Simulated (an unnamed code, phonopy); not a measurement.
Computed results, one entry a study.

**GaP (F-43m): a volume series of phonon spectra**

Symmetry: F-43m, No. 216, cubic system. The conventional cell has a = 5.391 Å, b = 5.391 Å, c = 5.391 Å, α = 90.00°, β = 90.00°, γ = 90.00°. Ga has 4 P at 2.33 Å nearest. Nearest to P lie 4 Ga at 2.33 Å. Farther neighbours are not listed.

```yaml
method: DFT LDA, scalar-relativistic, plane waves, PAW
program: the unnamed code and phonopy 4.10.0
settings_of_one_run: cutoff 420 eV, 8×8×8 k-mesh, fixed occupations, 4×4×4 q-mesh
cost: 14 runs, 4.8 min in all on 4 threads of Intel Xeon Platinum 8488C (Sapphire Rapids), shared host (the runs of this entry)
notes: The program’s warnings: field response mesh resolution and phonon interpolation lacks quadrupole term. The log warns that the k-mesh is coarse for the response calculation and asks for a check on a denser one.
volume_expansion_coefficient_at_300_k: 14.88 1e-6/K
isothermal_bulk_modulus_at_300_k: 86.8 GPa
c_p_at_300_k: 21.82 J/mol-atom/K
grueneisen_parameter_at_300_k: 0.706
mean_mode_grueneisen_parameter_at_300_k: 0.688
```

Near room temperature GaP expands by 14.9 × 10⁻⁶/K in volume by LDA, with C_P = 21.8 J/(mol K) per mole of atoms and B_T = 86.8 GPa. C_P at room temperature is 87 % of the classical 3R an atom, so the stiffest modes are still partly frozen out.

[Logs are printed without paths, hosts, clocks, repeated set-up lines and the standing remarks that a program may print on its own settings, such as how far it seeks lower states.]

[Hosts, paths, dates, database ids (printed as entryN), source tags and the programs' standing remarks are cut or masked in the printed files.]

[A step with changed settings may run another functional than the one named; its input shows which.]
